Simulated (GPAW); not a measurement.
**How C absorbs and reflects light**

Aim: the dielectric function of C, and the optical constants that follow from it.

Method: DFT, PBE, plane-wave PAW (GPAW data sets), scalar-relativistic, RPA, optical limit, in GPAW 26.7.0.

## (1) Set-up

It takes space group Fd-3m (No. 227, cubic). The conventional cell has a = 3.494 Å, b = 3.494 Å, c = 3.494 Å, α = 90.00°, β = 90.00°, γ = 90.00°. C has 4 C at 1.51 Å nearest.

As a file:

```cif
data_structure
_symmetry_space_group_name_H-M 'Fd-3m:1'
_symmetry_Int_Tables_number 227
_cell_length_a 3.4939
_cell_length_b 3.4939
_cell_length_c 3.4939
_cell_angle_alpha 90.000
_cell_angle_beta 90.000
_cell_angle_gamma 90.000
_cell_volume 42.65
loop_
_atom_site_label
_atom_site_type_symbol
_atom_site_symmetry_multiplicity
_atom_site_Wyckoff_symbol
_atom_site_fract_x
_atom_site_fract_y
_atom_site_fract_z
_atom_site_occupancy
C1 C 8 a 0.25000 0.25000 0.25000 1
```

## (2) Ground state

First the ground state: is it a metal or has it a gap?

This step: DFT, PBE, plane-wave PAW (GPAW data sets), scalar-relativistic, ground state (GPAW 26.7.0).

gs.py reads:

```python
from ase import Atoms
from ase.dft.bandgap import bandgap
from gpaw import GPAW, PW, FermiDirac

atoms = Atoms(['C', 'C'],
              cell=[[0.000000000000, 1.746964478700, 1.746964478700],
                    [1.746964478700, 0.000000000000, 1.746964478700],
                    [1.746964478700, 1.746964478700, 0.000000000000]],
              scaled_positions=[[0.750000000000, 0.750000000000, 0.750000000000],
                                [0.500000000000, 0.500000000000, 0.500000000000]],
              pbc=[True, True, True])
atoms.calc = GPAW(mode=PW(500), xc='PBE', kpts={'size': (11, 11, 11), 'gamma': True},
                  occupations=FermiDirac(0.05), maxiter=150, txt='gs.txt')
print('energy (eV)', atoms.get_potential_energy())
print('Fermi level (eV)', atoms.calc.get_fermi_level())
print('valence electrons', atoms.calc.get_number_of_electrons())
print('gap (eV)', bandgap(atoms.calc, output=None)[0])
print('direct gap (eV)', bandgap(atoms.calc, direct=True, output=None)[0])
atoms.calc.write('gs.gpw')
```

Run with:

```sh
$ OMP_NUM_THREADS=1 python gs.py
```

Numbers of over 12 decimals in the logs are rounded to 6 here.

The log of the run:

```text
__  _  _
 | _ |_)|_||  |
 |__||  | ||/\| - 26.7.0

Versions:
  Python: 3.12.14
  ASE:    3.29.0
  Numpy:  2.5.5
  Scipy:  1.18.1
  Libxc:  7.0.0

Input parameters:
  mode=PW(ecut=500.0),
  kpts=MonkhorstPack(size=(11, 11, 11), gamma=True),
  maxiter=150,
  occupations=Occupations(name='fermi-dirac', width=0.05, fixmagmom=False),
  xc=XC(name='PBE')

Diagonalizing LCAO Hamiltonian
Converting LCAO to pw mode

          C
       C

Atoms  # Å, Bohr magnetons
|   | symbol |        x |        y |        z |    initial magnetic moments |
| 0 |      C | 2.620447 | 2.620447 | 2.620447 | ( 0.0000,  0.0000,  0.0000) |
| 1 |      C | 1.746964 | 1.746964 | 1.746964 | ( 0.0000,  0.0000,  0.0000) |

Unit cell  # Å
| periodic |        x |        y |        z |  lengths |    angles |
|      yes | 0.000000 | 1.746964 | 1.746964 | 2.470581 | 60.000000 |
|      yes | 1.746964 | 0.000000 | 1.746964 | 2.470581 | 60.000000 |
|      yes | 1.746964 | 1.746964 | 0.000000 | 2.470581 | 60.000000 |

Number of symmetries: 24
Symmetry operations  # r_c * U_cc + t_c -> r_c
|    | kind |            matrix            |
|  0 |  E   |  1, 0, 0,  0, 1, 0,  0, 0, 1 |
|  1 |  σ   |  1, 0, 0,  0, 0, 1,  0, 1, 0 |
|  2 |  σ   |  1, 0,-1,  0, 1,-1,  0, 0,-1 |
|  3 |  C3  |  1, 0,-1,  0, 0,-1,  0, 1,-1 |
|  4 |  C3  |  1,-1, 0,  0,-1, 1,  0,-1, 0 |
|  5 |  σ   |  1,-1, 0,  0,-1, 0,  0,-1, 1 |
|  6 |  σ   |  0, 1, 0,  1, 0, 0,  0, 0, 1 |
|  7 |  C3  |  0, 1, 0,  0, 0, 1,  1, 0, 0 |
|  8 |  C2  |  0, 1,-1,  1, 0,-1,  0, 0,-1 |
|  9 |  S4  |  0, 1,-1,  0, 0,-1,  1, 0,-1 |
| 10 |  C3  |  0, 0, 1,  1, 0, 0,  0, 1, 0 |
| 11 |  σ   |  0, 0, 1,  0, 1, 0,  1, 0, 0 |
| 12 |  S4  |  0, 0,-1,  1, 0,-1,  0, 1,-1 |
| 13 |  C3  |  0, 0,-1,  0, 1,-1,  1, 0,-1 |
| 14 |  S4  |  0,-1, 1,  1,-1, 0,  0,-1, 0 |
| 15 |  C2  |  0,-1, 1,  0,-1, 0,  1,-1, 0 |
| 16 |  C3  |  0,-1, 0,  1,-1, 0,  0,-1, 1 |
| 17 |  S4  |  0,-1, 0,  0,-1, 1,  1,-1, 0 |
| 18 |  S4  | -1, 1, 0, -1, 0, 1, -1, 0, 0 |
| 19 |  C3  | -1, 1, 0, -1, 0, 0, -1, 0, 1 |
| 20 |  C3  | -1, 0, 1, -1, 1, 0, -1, 0, 0 |
| 21 |  S4  | -1, 0, 1, -1, 0, 0, -1, 1, 0 |
| 22 |  σ   | -1, 0, 0, -1, 1, 0, -1, 0, 1 |
| 23 |  C2  | -1, 0, 0, -1, 0, 1, -1, 1, 0 |

BZ-sampling:
  Number of BZ points: 1331
  Number of IBZ points: 56

  Monkhorst-Pack size: [11, 11, 11]
  Monkhorst-Pack shift: [0, 0, 0]

K-points  # in reciprocal-cell coordinates
|     |                                coordinates |     weight |
|   0 | (  0.00000000,   0.00000000,   0.00000000) | 0.00075131 |
|   1 | (  0.09090909,   0.09090909,   0.00000000) | 0.00450789 |
|   2 | (  0.09090909,   0.09090909,   0.09090909) | 0.00601052 |
|   3 | (  0.18181818,   0.09090909,   0.09090909) | 0.00901578 |
|   4 | (  0.18181818,   0.18181818,   0.00000000) | 0.00450789 |
|   5 | (  0.18181818,   0.18181818,   0.09090909) | 0.01803156 |
|   6 | (  0.18181818,   0.18181818,   0.18181818) | 0.00601052 |
|   7 | (  0.27272727,   0.18181818,   0.09090909) | 0.01803156 |
|   8 | (  0.27272727,   0.18181818,   0.18181818) | 0.01803156 |
|   9 | (  0.27272727,   0.27272727,   0.00000000) | 0.00450789 |
| ... |                                            |            |
|  55 | (  0.45454545,   0.45454545,   0.45454545) | 0.00601052 |

Plane wave coefficients: 283
Cutoff: 500.0 eV

Spin-components: 1 (collinear spins)
Bands:           8
Projectors:      10
Spin-degeneracy: 2
Datatype:        complex128

Parallelization:
  kpt:    1
  domain: 1
  band:   1

Density:
  Valence electrons: 8.0
  Components: 1
  Grid points: [14 14 14]
  Charge: 0.0  # |e|

Potential:
  Grid points: [14 14 14]

species:
  C:
    name:    Carbon
    id:
    Z:       6.0
    valence: 4
    core:    2
    charge:  0.0  # [|e|]
    compensation charges:
      type: gauss
      rc: 0.20  # [Å]
      lmax: 2
    cutoffs:
      filter: 1.14  # [Å]
      core: 1.14  # [Å]
    projectors
    | kind |    occ | energy [eV] | rcut [Å] |
    |   2s |  2.000 |     -13.751 |    0.635 |
    |   2p |  2.000 |      -5.284 |    0.635 |
    |    s |        |      13.461 |    0.635 |
    |    p |        |      21.927 |    0.635 |
    |    d |        |       0.000 |    0.635 |

    Using partial waves for C as LCAO basis

Reference energy: -2055.256231  # eV

eigensolver:
  PPCG
  Converge bands: occupied
  niter=2

density mixing:
  MSR1-Mixer
  Pratt-step length: 0.05
  Maximum mixing coefficient: 0.75
  Old densities: 10
  SVD Regularization: 0.005
  Good broyden scale: 1.0
  Trust region scale: 1.0
  Backstep threshold: 4.0
  History deletion threshold: 6.0
  Fourier metric: weight=20.0, sigma=0.015

occupation numbers:
  Fermi-Dirac:
    width: 0.0500  # eV

poisson solver:
  ecut: 4000.0  # eV

xc functional:
  name: PBE with 2 nearest neighbor stencil

convergence criteria:
- Maximum [total energy] change in last 3 cyles: 0.0005 eV / valence electron
- Maximum integral of absolute [dens]ity change: 0.0001 electrons / valence electron
- Maximum integral of absolute [eigenst]ate change: 4e-08 eV^2 / valence electron
maximum number of iterations: 150

SCF iterations
|iter     |      energy | eigst |  dens |
|iter:   1||  -18.691599 | +0.05 |       |
|iter:   2||  -18.609500 | -2.64 | -0.78 |
|iter:   3||  -18.101866 | -1.40 | -0.81 |
|iter:   4||  -18.095868 | -2.49 | -1.47 |
|iter:   5||  -18.096611 | -4.50 | -2.23 |
|iter:   6||  -18.096618c| -6.27 | -3.22 |
|iter:   7||  -18.096618c| -7.87c| -4.04c|

Converged in 7 steps
SCF loop duration: 2.007 s (0.287 s/step)
Energy contributions relative to reference atoms: (reference = -2055.256231)

Energy contributions:
  Kinetic:          22.724873
  Coulomb:         -20.204137
  Zero:              0.020907
  External:          0.000000
  Xc:              -20.638261
  Entropy:           0.000000
  Spinorbit:         0.000000
  ----------------------------
  Free energy:     -18.096618
  Extrapolated:    -18.096618

dipole moment: (2.134249, 2.134249, 2.134249)  # |e|*Ang

Fermi level: 14.959
Eigenvalues  # (at kpt = [0.000, 0.000, 0.000])
| band index |      eig [eV] | occ [0-2] |
|          0 |        -9.199 |     2.000 |
|          1 |        13.130 |     2.000 |
|          2 |        13.130 |     2.000 |
|          3 |        13.130 |     2.000 |
|          4 |        18.900 |     0.000 |
|          5 |        18.900 |     0.000 |
|          6 |        18.900 |     0.000 |
|          7 |        27.917 |     0.000 |

Gap: 4.270 eV
Transition (v -> c):
  (s=0, k=0, n=3, [0.00, 0.00, 0.00]) -> (s=0, k=20, n=4, [0.36, 0.36, 0.00])
Direct/indirect transitions are different
Direct gap: 5.770 eV
Transition at: (s=0, k=0, n=3, [0.00, 0.00, 0.00])

--- standard output ---
energy (eV) -18.096618
Fermi level (eV) 14.959147
valence electrons 8.0
gap (eV) 4.269789
direct gap (eV) 5.769757
```

Wall time 3.7 s (1 thread of Intel Xeon Platinum 8375C at 2.90GHz (Ice Lake), shared host); peak memory 0.12 GiB.

This step gave:

```
energy                 : -18.10 eV
Fermi energy           : 14.96 eV
gap on the k-mesh      : 4.270 eV
direct gap on the mesh : 5.770 eV
electrons              : 8
```

There is a gap, 4.27 eV on this mesh (points off the mesh can give less), so no carriers' term is needed.

## (3) Bands for the response

At the fixed density, many empty bands are solved on the mesh of the response, since the spectrum sums over them.

This step: DFT, PBE, plane-wave PAW (GPAW data sets), scalar-relativistic, bands at fixed density (GPAW 26.7.0).

nscf.py reads:

```python
from ase.dft.bandgap import bandgap
from gpaw import GPAW, FermiDirac

calc = GPAW('gs.gpw').fixed_density(kpts={'size': (17, 17, 17), 'gamma': True}, nbands=19, convergence={'bands': 13},
                                    occupations=FermiDirac(0.001), txt='nscf.txt')
print('gap (eV)', bandgap(calc, output=None)[0])
print('direct gap (eV)', bandgap(calc, direct=True, output=None)[0])
print('top band over the Fermi level (eV)', min(calc.get_eigenvalues(kpt=k)[12] for k in range(len(calc.get_ibz_k_points()))) - calc.get_fermi_level())
calc.write('full.gpw', mode='all')
```

Run with:

```sh
$ OMP_NUM_THREADS=1 python nscf.py
```

The log of the run:

```text
Diagonalizing LCAO Hamiltonian
Converting LCAO to pw mode
convergence criteria:
- Maximum integral of absolute [eigenst]ate change: 4e-08 eV^2 / valence electron
maximum number of iterations: 150

SCF iterations
|iter     |      energy | eigst |  dens |
|iter:   1||             | +2.83 |       |
|iter:   2||             | +1.03 |       |
|iter:   3||             | -1.27 |       |
|iter:   4||             | -3.00 |       |
|iter:   5||             | -4.96 |       |
|iter:   6||             | -6.54 |       |
|iter:   7||             | -7.92c|       |
SCF steps: 7
  __  _  _
 | _ |_)|_||  |
 |__||  | ||/\| - 26.7.0

Versions:
  Python: 3.12.14
  ASE:    3.29.0
  Numpy:  2.5.5
  Scipy:  1.18.1
  Libxc:  7.0.0

Input parameters:
  mode=PW(ecut=500.0),
  convergence={'bands': 13},
  gpts=array([14, 14, 14]),
  kpts=MonkhorstPack(size=(17, 17, 17), gamma=True),
  maxiter=150,
  nbands=19,
  occupations=Occupations(name='fermi-dirac', width=0.001, fixmagmom=False),
  parallel={},
  xc=XC(name='PBE')

--- standard output ---
gap (eV) 4.274598
direct gap (eV) 5.769757
top band over the Fermi level (eV) 26.429167
```

The job ended after 11 s (1 thread; peak memory 0.15 GiB).

This step gave:

| Property | Result |
| --- | --- |
| gap on the k-mesh | 4.275 eV |

## (4) Spectrum

With the density converged, the vertical transitions are summed over the zone.

This step: DFT, PBE, plane-wave PAW (GPAW data sets), scalar-relativistic, RPA, optical limit (GPAW 26.7.0).

df.py reads:

```python
from gpaw.response.df import DielectricFunction

df = DielectricFunction('full.gpw', frequencies={'type': 'nonlinear', 'domega0': 0.03, 'omega2': 8},
                        ecut=50,
                        eta=0.15,
                        nbands=13,
                        txt='df.txt')
for direction in ['x']:
    df.get_dielectric_function(xc='RPA', direction=direction, filename=f'df_{direction}.csv')
```

Run with:

```sh
$ OMP_NUM_THREADS=1 python df.py
```

The log of the run:

```text
Using integrator: PointIntegrator
NonLinearFrequencyDescriptor(from 0.000 to 65.973 eV, 499 points)
Nonperiodic BCs:  [False False False]
Using integrator: PointIntegrator
NonLinearFrequencyDescriptor(from 0.000 to 65.973 eV, 499 points)
Nonperiodic BCs:  [False False False]

Calculating chi0 body with:
    Ground state adapter containing:
    Number of spins: 1
    Number of kpoints: 4913
    Number of irreducible kpoints: 165
    Number of completely occupied states: 4
    Number of partially occupied states: 4

    Linear response parametrization:
    q_c: [0.0, 0.0, 0.0]
    Number of frequency points: 499
    Planewave cutoff: 50.0
    Number of bands: 13
    Number of planewaves: 15
    Broadening (eta): 0.15

Integrating chi0 body.

Symmetries of q_c:
    Direct symmetries (Uq -> q): 24
    Indirect symmetries (TUq -> q): 24
In total 48 allowed symmetries.

165 groups of equivalent kpoints. 96.641563% reduction.

Integral kind: spectral function

Calculating chi0 optical extensions with:
    Ground state adapter containing:
    Number of spins: 1
    Number of kpoints: 4913
    Number of irreducible kpoints: 165
    Number of completely occupied states: 4
    Number of partially occupied states: 4

    Linear response parametrization:
    Number of frequency points: 499
    Planewave cutoff: 50.0
    Number of bands: 13
    Number of planewaves: 15
    Broadening (eta): 0.15
Integrating chi0 head and wings.

Symmetries of q_c:
    Direct symmetries (Uq -> q): 24
    Indirect symmetries (TUq -> q): 24
In total 48 allowed symmetries.

165 groups of equivalent kpoints. 96.641563% reduction.

Integral kind: spectral function wings
```

The job ended after 2.8 s (1 thread; peak memory 0.17 GiB).

Read-outs, printed or worked out from the files:

- electronic dielectric constant ε∞, mean over x, y and z (by symmetry where fewer were run): 5.684
- main peak of Im epsilon, first axis: 11.55 eV

The Im ε, E ∥ x has structure finer than the step of the table below, so its rows give means over 0.5 eV, whole bins alone (the curve runs from 0 to 14.0 eV). Peaks (eV: height): 11.56: 21.5, 12.18: 21.0.

Values under the direct gap are tails of Lorentzian lines. Table of Im ε, E ∥ x by photon energy; means over each step:

```csv
photon energy (eV),"Im ε, E ∥ x"
0.5,0.00586
1.0,0.0119
1.5,0.0185
2.0,0.0257
2.5,0.0341
3.0,0.0443
3.5,0.0573
4.0,0.0751
4.5,0.102
5.0,0.154
5.5,0.349
6.0,1.30
6.5,1.85
7.0,2.85
7.5,2.84
8.0,3.38
8.5,3.72
9.0,4.14
9.5,5.08
10.0,5.65
10.5,7.18
11.0,10.2
11.5,18.2
12.0,17.4
12.5,14.2
13.0,7.01
13.5,6.47
```

The Re ε, E ∥ x by photon energy:

```csv
photon energy (eV),"Re ε, E ∥ x"
0.0,5.68
0.5,5.69
1.0,5.72
1.5,5.77
2.0,5.85
2.5,5.95
3.0,6.08
3.5,6.24
4.0,6.46
4.5,6.75
5.0,7.16
5.5,7.82
6.0,8.82
6.5,8.19
7.0,8.17
7.5,8.52
8.0,8.45
8.5,8.57
9.0,8.48
9.5,9.11
10.0,9.61
10.5,10.8
11.0,11.2
11.5,9.38
12.0,4.43
12.5,-7.80
13.0,-3.91
13.5,-2.35
```

The Im ε, E ∥ x has structure finer than the step of the table below, so its rows give means over 0.5 eV, whole bins alone (the curve runs from 0 to 14.0 eV). Peaks (eV: height): without local fields 11.56: 22.8, 12.18: 21.0; with local fields 11.56: 21.5, 12.18: 21.0.

Values under the direct gap are tails of Lorentzian lines. Im ε, E ∥ x against photon energy; means over each step:

```csv
photon energy (eV),without local fields,with local fields
0.5,0.00616,0.00586
1.0,0.0125,0.0119
1.5,0.0194,0.0185
2.0,0.0271,0.0257
2.5,0.0359,0.0341
3.0,0.0467,0.0443
3.5,0.0605,0.0573
4.0,0.0794,0.0751
4.5,0.108,0.102
5.0,0.164,0.154
5.5,0.371,0.349
6.0,1.39,1.30
6.5,1.97,1.85
7.0,3.06,2.85
7.5,3.04,2.84
8.0,3.63,3.38
8.5,4.01,3.72
9.0,4.43,4.14
9.5,5.49,5.08
10.0,6.06,5.65
10.5,7.80,7.18
11.0,11.2,10.2
11.5,19.5,18.2
12.0,17.8,17.4
12.5,13.7,14.2
13.0,6.93,7.01
13.5,6.54,6.47
```

The refractive index n and extinction k by photon energy:

```csv
photon energy (eV),n,k
0.0,2.38,0
0.5,2.39,0.00123
1.0,2.39,0.00249
1.5,2.40,0.00383
2.0,2.42,0.00531
2.5,2.44,0.00698
3.0,2.46,0.00896
3.5,2.50,0.0114
4.0,2.54,0.0147
4.5,2.60,0.0195
5.0,2.68,0.0282
5.5,2.80,0.0551
6.0,2.98,0.181
6.5,2.88,0.270
7.0,2.91,0.567
7.5,2.96,0.488
8.0,2.96,0.571
8.5,2.99,0.608
9.0,2.99,0.686
9.5,3.13,0.839
10.0,3.22,0.860
10.5,3.43,0.994
11.0,3.61,1.33
11.5,4.01,2.58
12.0,3.28,2.51
12.5,2.01,3.44
13.0,1.36,2.40
13.5,1.50,2.14
```

Values under the direct gap are tails of Lorentzian lines. The loss function −Im 1/ε at q → 0, E ∥ x by energy loss; read off at these points:

energy loss (eV), loss function −Im 1/ε at q → 0, E ∥ x and a bar:
```
     0.00      0.000 
     0.50      0.000 
     1.00      0.000 
     1.50      0.001 
     2.00      0.001 
     2.50      0.001 
     3.00      0.001 
     3.50      0.001 
     4.00      0.002 
     4.50      0.002 
     5.00      0.003 #
     5.50      0.005 #
     6.00      0.014 ###
     6.50      0.022 ####
     7.00      0.043 ########
     7.50      0.036 #######
     8.00      0.041 ########
     8.50      0.042 ########
     9.00      0.046 #########
     9.50      0.047 #########
     9.68      0.050 ##########
    10.00      0.045 #########
    10.50      0.042 ########
    11.00      0.044 #########
    11.50      0.040 ########
    11.87      0.066 #############
    12.00      0.057 ###########
    12.50      0.055 ###########
    13.00      0.113 ######################
    13.50      0.137 ###########################
    13.69      0.153 ##############################
```

At chosen wavelengths:

```csv
wavelength (nm),n,k,R (%),1/α
1550,2.39,0.002,16.8,62 µm
1064,2.40,0.003,16.9,29 µm
800,2.40,0.004,17.0,16 µm
532,2.43,0.006,17.4,6.6 µm
450,2.45,0.008,17.7,4.5 µm
405,2.47,0.009,17.9,3.5 µm
365,2.49,0.011,18.2,2.7 µm
```

Below the direct gap, k and the depth come from the tails of the Lorentzian lines, not from transitions.

## (5) Results

```yaml
electronic_dielectric_constant_eps_infinity_mean_over_x_y_and_z_by_symmetry_where_fewer_were_run_rpa: 5.68
main_peak_of_im_epsilon_first_axis: 11.6 eV
```

What this shows: At this level (PBE, RPA) C has ε∞ = 5.68 and n = 2.39 at 1550 nm, and Im ε peaks at 11.6 eV. On the mesh the gap is 4.27 eV and the least direct gap 5.77 eV, so on this mesh the band edges lie at different points. Local fields change the static value along x from 5.83 to 5.68 (-3 %). Distinct maxima of Im ε, read by a parabola through the highest points, lie at 6.99 eV (3.3), 11.55 eV (22) and 12.20 eV (21). Excitons and phonon-assisted transitions are missing; PBE gaps are as a rule too small, which pulls the onset down and ε∞ up. The sum runs over mesh points, so small or evenly spaced maxima can still be ripples of the mesh. The atoms keep their fractional positions in the strained cell; they aren't relaxed.

[Machine, clock and banner lines and Python warnings are left out of the logs.]

[Logs are printed without paths, hosts, clocks, repeated set-up lines and the standing remarks that a program may print on its own settings, such as how far it seeks lower states.]

[Hosts, paths, dates, database ids (printed as entryN), source tags and the programs' standing remarks are cut or masked in the printed files.]
